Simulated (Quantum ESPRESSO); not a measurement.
## Monolayer InSe: surface electronic structure

Aim: the bands that angle-resolved photoemission would see on monolayer InSe, and the vacuum level.

From the literature, measured:
- Spin–orbit splitting, v1 (±3/2) to v1 (±1/2) splitting at Gamma: 400 meV (micro-ARPES; exfoliated monolayer under graphene; 100 K; Graphene-covered monolayer; splitting between valence subbands, may include more than pure spin-orbit coupling; large uncertainty). “Indirect to direct gap crossover in two-dimensional InSe revealed by ARPES”, 2019, arxiv:1901.06943.

Calculated with Quantum ESPRESSO 7.5; DFT, PBEsol, plane waves, ultrasoft GBRV pseudopotentials, scalar-relativistic, in the first sound run; inputs show where later runs differ.

The database entry behind the starting cell differs from later determinations by our own check (c about 1.5 % long), so it need not match the best structure at ambient conditions.

### Step 1. The structure

It takes space group R3m (No. 160, trigonal). Conventional cell: a = 4.000 Å, b = 4.000 Å, c = 25.320 Å, α = 90.00°, β = 90.00°, γ = 120.00°. Nearest to In lie 3 Se at 2.63 Å and 1 In at 2.82 Å. Nearest to In lie 3 Se at 2.64 Å and 1 In at 2.82 Å. Nearest to Se lie 3 In at 2.63 Å. Se has 3 In at 2.64 Å nearest. Farther neighbours and most contacts between anions are not listed.

### Step 2. The crystal that the slab is cut from

The crystal itself, as given and without relaxation, is the reference for what the surface changes.

File scf.in:

```
&control
  calculation = 'scf'
  prefix = 'pes'
  outdir = './tmp'
  pseudo_dir = './pp'
  tprnfor = .true.
  tstress = .true.
/
&system
  ibrav = 0
  nat = 4
  ntyp = 2
  ecutwfc = 40.0
  ecutrho = 200.0
  occupations = 'smearing'
  nbnd = 23
  smearing = 'fd'
  degauss = 0.00147
/
&electrons
  conv_thr = 2.4e-08
  mixing_beta = 0.5
  electron_maxstep = 120
/
ATOMIC_SPECIES
In 114.8180 in_pbesol_v1.4.uspp.F.UPF
Se 78.9710 se_pbesol_v1.uspp.F.UPF
CELL_PARAMETERS angstrom
 2.000000000 1.154700538 8.440000000
 -2.000000000 1.154700538 8.440000000
 0.000000000 -2.309401077 8.440000000
ATOMIC_POSITIONS crystal
In 0.888600000 0.888600000 0.888600000
In 0.000000000 0.000000000 0.000000000
Se 0.171900000 0.171900000 0.171900000
Se 0.383500000 0.383500000 0.383500000
K_POINTS automatic
8 8 8 0 0 0
```

Command:

```
$ OMP_NUM_THREADS=1 mpirun -n 4 pw.x -nk 4 -in scf.in > scf.out
```

What it wrote:

```text
Program PWSCF v.7.5 starts

     This program is part of the open-source Quantum ESPRESSO suite
     for quantum simulation of materials; please cite
         "P. Giannozzi et al., J. Phys.:Condens. Matter 21 395502 (2009);
         "P. Giannozzi et al., J. Phys.:Condens. Matter 29 465901 (2017);
         "P. Giannozzi et al., J. Chem. Phys. 152 154105 (2020);
          URL
     in publications or presentations arising from this work. More details at

     Parallel version (MPI & OpenMP), running on       4 processor cores
     Number of MPI processes:                 4
     Threads/MPI process:                     1

     MPI processes distributed on     1 nodes
     88132 MiB available memory on the printing compute node when the environment starts

     Current dimensions of program PWSCF are:
     Max number of different atomic species (ntypx) = 10
     Max number of k-points (npk) =  40000
     Max angular momentum in pseudopotentials (lmaxx) =  4
     Message from routine setup:
     using ibrav=0 with symmetry is DISCOURAGED, use correct ibrav instead

     K-points division:     npool     =       4
     Subspace diagonalization in iterative solution of the eigenvalue problem:
     a serial algorithm will be used

     G-vector sticks info
     --------------------
     sticks:   dense  smooth     PW     G-vecs:    dense   smooth      PW
     Sum        1929    1551    497                37643    26999    4933

     Using Slab Decomposition

     bravais-lattice index     =            0
     lattice parameter (alat)  =      16.5356  a.u.
     unit-cell volume          =     789.2047 (a.u.)^3
     number of atoms/cell      =            4
     number of atomic types    =            2
     number of electrons       =        38.00
     number of Kohn-Sham states=           23
     kinetic-energy cutoff     =      40.0000  Ry
     charge density cutoff     =     200.0000  Ry
     scf convergence threshold =      2.4E-08
     mixing beta               =       0.5000
     number of iterations used =            8  plain     mixing
     Exchange-correlation= SLA  PW   PSX  PSC
                           (   1   4  10   8   0   0   0)

     celldm(1)=  16.535582  celldm(2)=   0.000000  celldm(3)=   0.000000
     celldm(4)=   0.000000  celldm(5)=   0.000000  celldm(6)=   0.000000

     crystal axes: (cart. coord. in units of alat)
               a(1) = (   0.228565   0.131962   0.964544 )
               a(2) = (  -0.228565   0.131962   0.964544 )
               a(3) = (   0.000000  -0.263924   0.964544 )

     reciprocal axes: (cart. coord. in units 2 pi/alat)
               b(1) = (  2.187563  1.262990  0.345587 )
               b(2) = ( -2.187563  1.262990  0.345587 )
               b(3) = (  0.000000 -2.525981  0.345587 )

     PseudoPot. # 1 for In read from file:
     ./pp/in_pbesol_v1.4.uspp.F.UPF
     Pseudo is Ultrasoft + core correction, Zval = 13.0
     Generated by new atomic code, or converted to UPF format
     Using radial grid of  889 points,  6 beta functions with:
                l(1) =   0
                l(2) =   0
                l(3) =   1
                l(4) =   1
                l(5) =   2
                l(6) =   2
     Q(r) pseudized with  6 coefficients,  rinner =    1.400   1.400   1.400
                                                       1.400   1.400

     PseudoPot. # 2 for Se read from file:
     ./pp/se_pbesol_v1.uspp.F.UPF
     Pseudo is Ultrasoft + core correction, Zval =  6.0
     Generated by new atomic code, or converted to UPF format
     Using radial grid of  877 points,  6 beta functions with:
                l(1) =   0
                l(2) =   0
                l(3) =   1
                l(4) =   1
                l(5) =   2
                l(6) =   2
     Q(r) pseudized with  8 coefficients,  rinner =    1.300   1.300   1.300
                                                       1.300   1.300

     atomic species   valence    mass     pseudopotential
     In               13.00   114.81800     In( 1.00)
     Se                6.00    78.97100     Se( 1.00)

      6 Sym. Ops. (no inversion) found

   Cartesian axes

     site n.     atom                  positions (alat units)
         1        In     tau(   1) = (   0.0000000  -0.0000000   2.5712801  )
         2        In     tau(   2) = (   0.0000000   0.0000000   0.0000000  )
         3        Se     tau(   3) = (   0.0000000  -0.0000000   0.4974151  )
         4        Se     tau(   4) = (  -0.0000000  -0.0000000   1.1097073  )

     number of k points=    65  Fermi-Dirac smearing, width (Ry)=  0.0015
                       cart. coord. in units 2pi/alat
        k(    1) = (   0.0000000   0.0000000   0.0000000), wk =   0.0039062
        k(    2) = (   0.0000000  -0.3157476   0.0431983), wk =   0.0234375
        k(    3) = (   0.0000000  -0.6314951   0.0863967), wk =   0.0234375
        k(    4) = (   0.0000000  -0.9472427   0.1295950), wk =   0.0234375
        k(    5) = (  -0.0000000   1.2629903  -0.1727933), wk =   0.0117188
        k(    6) = (  -0.2734454  -0.1578738   0.0863967), wk =   0.0234375
        k(    7) = (  -0.2734454  -0.4736214   0.1295950), wk =   0.0468750
        k(    8) = (  -0.2734454  -0.7893689   0.1727933), wk =   0.0468750
        k(    9) = (  -0.2734454   1.4208641  -0.1295950), wk =   0.0468750
        k(   10) = (  -0.2734454   1.1051165  -0.0863967), wk =   0.0468750
        k(   11) = (  -0.2734454   0.7893689  -0.0431983), wk =   0.0468750
        k(   12) = (  -0.2734454   0.4736214   0.0000000), wk =   0.0234375
        k(   13) = (  -0.5468908  -0.3157476   0.1727933), wk =   0.0234375
        k(   14) = (  -0.5468908  -0.6314951   0.2159916), wk =   0.0468750
        k(   15) = (  -0.5468908   1.5787378  -0.0863967), wk =   0.0468750
        k(   16) = (  -0.5468908   1.2629903  -0.0431983), wk =   0.0468750
[...]
k(   58) = (   1.6406725   0.3157476  -0.1727933), wk =   0.0234375
        k(   59) = (   1.3672271   0.7893689  -0.1727933), wk =   0.0234375
        k(   60) = (   0.0000000   0.0000000   0.3887850), wk =   0.0078125
        k(   61) = (  -0.0000000   2.2102330   0.0863967), wk =   0.0234375
        k(   62) = (  -0.0000000   1.8944854   0.1295950), wk =   0.0234375
        k(   63) = (   1.9141179   1.1051165  -0.2159916), wk =   0.0234375
        k(   64) = (   1.9141179   0.7893689  -0.1727933), wk =   0.0234375
        k(   65) = (  -0.0000000   0.0000000  -0.5183799), wk =   0.0039062

     Dense  grid:    37643 G-vectors     FFT dimensions: (  75,  75,  75)

[...]
4.2838   4.3565   5.1444   8.3416   9.0029   9.6243  10.6708

          k =-0.5469-0.3157 0.1728 (  3394 PWs)   bands (ev):

[...]
4.1814   4.5075   5.3743   7.9247   8.3314  10.1791  10.4477

          k =-0.5469-0.6315 0.2160 (  3378 PWs)   bands (ev):

[...]
3.8441   3.9918   5.2534   8.1527   8.3597   9.8869  10.4401

          k =-0.5469 1.5787-0.0864 (  3361 PWs)   bands (ev):

[...]
3.0529   4.0819   4.7502   8.2700   8.4426   9.4953  10.6743

          k =-0.5469 1.2630-0.0432 (  3359 PWs)   bands (ev):

[...]
3.3252   4.0590   4.5459   8.0558   8.4983   9.3869  10.3988

          k =-0.5469 0.9472 0.0000 (  3374 PWs)   bands (ev):

[...]
k =-0.8203-0.4736 0.2592 (  3361 PWs)   bands (ev):

[...]
k =-0.8203 1.7366-0.0432 (  3361 PWs)   bands (ev):

[...]
k =-0.8203 1.4209 0.0000 (  3360 PWs)   bands (ev):

[...]
k = 1.0938 0.6315-0.3456 (  3372 PWs)   bands (ev):

[...]
k = 0.0000 0.0000 0.1296 (  3383 PWs)   bands (ev):

[...]
k = 0.0000-0.3157 0.1728 (  3381 PWs)   bands (ev):

[...]
k = 0.0000-0.6315 0.2160 (  3376 PWs)   bands (ev):

[...]
k =-0.0000 1.5787-0.0864 (  3354 PWs)   bands (ev):

[...]
k =-0.0000 1.2630-0.0432 (  3364 PWs)   bands (ev):

[...]
k =-0.0000 0.9472 0.0000 (  3372 PWs)   bands (ev):

[...]
k =-0.0000 0.6315 0.0432 (  3389 PWs)   bands (ev):

[...]
k =-0.2734-0.1579 0.2160 (  3392 PWs)   bands (ev):

[...]
k =-0.2734-0.4736 0.2592 (  3380 PWs)   bands (ev):

[...]
k =-0.2734 1.7366-0.0432 (  3368 PWs)   bands (ev):

[...]
k =-0.2734 1.4209 0.0000 (  3363 PWs)   bands (ev):

[...]
k =-0.2734 1.1051 0.0432 (  3369 PWs)   bands (ev):

[...]
k =-0.2734 0.7894 0.0864 (  3376 PWs)   bands (ev):

[...]
k =-0.5469-0.3157 0.3024 (  3391 PWs)   bands (ev):

[...]
k =-0.5469 1.8945 0.0000 (  3370 PWs)   bands (ev):

[...]
k =-0.5469 1.5787 0.0432 (  3367 PWs)   bands (ev):

[...]
k =-0.5469 1.2630 0.0864 (  3347 PWs)   bands (ev):

[...]
k =-0.5469 0.9472 0.1296 (  3362 PWs)   bands (ev):

[...]
k = 1.3672 0.7894-0.3024 (  3376 PWs)   bands (ev):

[...]
k = 1.3672 0.4736-0.2592 (  3354 PWs)   bands (ev):

[...]
k = 1.3672 0.1579-0.2160 (  3362 PWs)   bands (ev):

[...]
k = 1.3672-0.1579-0.1728 (  3360 PWs)   bands (ev):

[...]
k = 1.0938 0.6315-0.2160 (  3384 PWs)   bands (ev):

[...]
k = 1.0938 0.3157-0.1728 (  3359 PWs)   bands (ev):

[...]
k = 0.8203 0.4736-0.1296 (  3366 PWs)   bands (ev):

[...]
k = 0.0000 0.0000 0.2592 (  3389 PWs)   bands (ev):

[...]
k = 0.0000-0.3157 0.3024 (  3386 PWs)   bands (ev):

[...]
k =-0.0000 1.8945 0.0000 (  3368 PWs)   bands (ev):

[...]
k =-0.0000 1.5787 0.0432 (  3351 PWs)   bands (ev):

[...]
k =-0.0000 1.2630 0.0864 (  3368 PWs)   bands (ev):

[...]
k =-0.2734-0.1579 0.3456 (  3379 PWs)   bands (ev):

[...]
k =-0.2734 2.0524 0.0432 (  3379 PWs)   bands (ev):

[...]
k =-0.2734 1.7366 0.0864 (  3368 PWs)   bands (ev):

[...]
k =-0.2734 1.4209 0.1296 (  3363 PWs)   bands (ev):

[...]
k = 1.6407 0.9472-0.2592 (  3383 PWs)   bands (ev):

[...]
k = 1.6407 0.6315-0.2160 (  3373 PWs)   bands (ev):

[...]
k = 1.6407 0.3157-0.1728 (  3366 PWs)   bands (ev):

[...]
3.4883   3.5306   4.6320   8.0676   8.7096   9.9590  10.7570

          k = 1.3672 0.7894-0.1728 (  3365 PWs)   bands (ev):

[...]
3.8162   4.2025   4.7999   7.8505   8.1637   9.6007  10.1398

          k = 0.0000 0.0000 0.3888 (  3386 PWs)   bands (ev):

[...]
5.0281   5.0281   5.7657   6.8773   8.2208  10.4525  10.4525

          k =-0.0000 2.2102 0.0864 (  3376 PWs)   bands (ev):

[...]
4.6053   4.8618   5.9788   7.5084   8.8694   9.8829  10.5875

          k =-0.0000 1.8945 0.1296 (  3381 PWs)   bands (ev):

    -8.6105  -8.5180  -8.4789  -8.3684  -8.2936  -8.2633  -8.2496  -8.1673
    -8.1165  -8.0020  -6.7026  -6.6020   0.2145   1.7433   2.9338   3.2089
     4.1807   4.5090   5.5517   8.1376   8.5945  10.0432  10.3571

          k = 1.9141 1.1051-0.2160 (  3380 PWs)   bands (ev):

    -8.5555  -8.4280  -8.3875  -8.3729  -8.2907  -8.2831  -8.2716  -8.1540
    -8.1139  -8.0556  -7.1026  -6.9932   0.2305   1.8787   3.9574   4.1201
     4.5872   4.8822   6.0500   7.4255   8.8679   9.8723  10.5990

          k = 1.9141 0.7894-0.1728 (  3390 PWs)   bands (ev):

    -8.5872  -8.4848  -8.4727  -8.3708  -8.2882  -8.2735  -8.2591  -8.1625
    -8.1170  -8.0146  -6.8168  -6.7227   0.2571   1.8622   3.1550   3.4657
     4.1354   4.4458   5.7840   8.1896   9.1183   9.8129  10.6313

          k =-0.0000 0.0000-0.5184 (  3398 PWs)   bands (ev):

    -8.5496  -8.3765  -8.3765  -8.3023  -8.3023  -8.2789  -8.2789  -8.1322
    -8.1129  -8.1129  -7.2626  -7.1632   0.1892   1.8035   4.7976   4.7976
     5.0363   5.0363   6.1742   6.4967   8.2218  10.4410  10.4410

     the Fermi energy is     6.3356 ev

!    total energy              =    -353.11730372 Ry
     estimated scf accuracy    <          4.6E-09 Ry
     smearing contrib. (-TS)   =      -0.00000003 Ry
     internal energy E=F+TS    =    -353.11730369 Ry

     The total energy is F=E-TS. E is the sum of the following terms:
     one-electron contribution =    -138.30096994 Ry
     hartree contribution      =      93.55944262 Ry
     xc contribution           =    -133.59746010 Ry
     ewald contribution        =    -174.77831627 Ry

     convergence has been achieved in  10 iterations

     Forces acting on atoms (cartesian axes, Ry/au):

     atom    1 type  1   force =     0.00000000    0.00000000    0.01196202
     atom    2 type  1   force =    -0.00000000    0.00000000   -0.01126696
     atom    3 type  2   force =    -0.00000000    0.00000000   -0.00343821
     atom    4 type  2   force =     0.00000000   -0.00000000    0.00274315

     Total force =     0.017011     Total SCF correction =     0.000379

     Computing stress (Cartesian axis) and pressure

          total   stress  (Ry/bohr**3)                   (kbar)     P=       -3.98
  -0.00000482  -0.00000000   0.00000000           -0.71       -0.00        0.00
   0.00000000  -0.00000482  -0.00000000            0.00       -0.71       -0.00
   0.00000000  -0.00000000  -0.00007154            0.00       -0.00      -10.52

     XML data file, charge density, pseudopotentials, collected wavefunctions

     Called by init_run:

     Called by electrons:

     Called by c_bands:

     Called by *egterg:

     Called by h_psi:
                                        0.00s GPU  (     747 calls)

     General routines

     Parallel routines

=------------------------------------------------------------------------------=
   JOB DONE.
=------------------------------------------------------------------------------=
```

It took 77 s on 4 MPI ranks of Intel Xeon Platinum 8488C (Sapphire Rapids), shared host; 5.1 min of CPU time.

This step gave:

```
free energy       : -4804.4057 eV
Fermi energy      : 6.336 eV
pressure          : -0.398 GPa
gap on the k-mesh : 0.3226 eV
```

At this level the gap is 0.32 eV on the k-mesh of the self-consistent run, which can miss the band edges.

(Part 1 of 6 ends here.)

[Logs are printed without paths, hosts, clocks, repeated set-up lines and the standing remarks that a program may print on its own settings, such as how far it seeks lower states.]

[Hosts, paths, dates, database ids (printed as entryN), source tags and the programs' standing remarks are cut or masked in the printed files.]

[Maps of the electrostatic potential energy from the unnamed code leave out the sawtooth potential of an applied field or a dipole correction, so their vacuum need not be flat; work functions include it.]
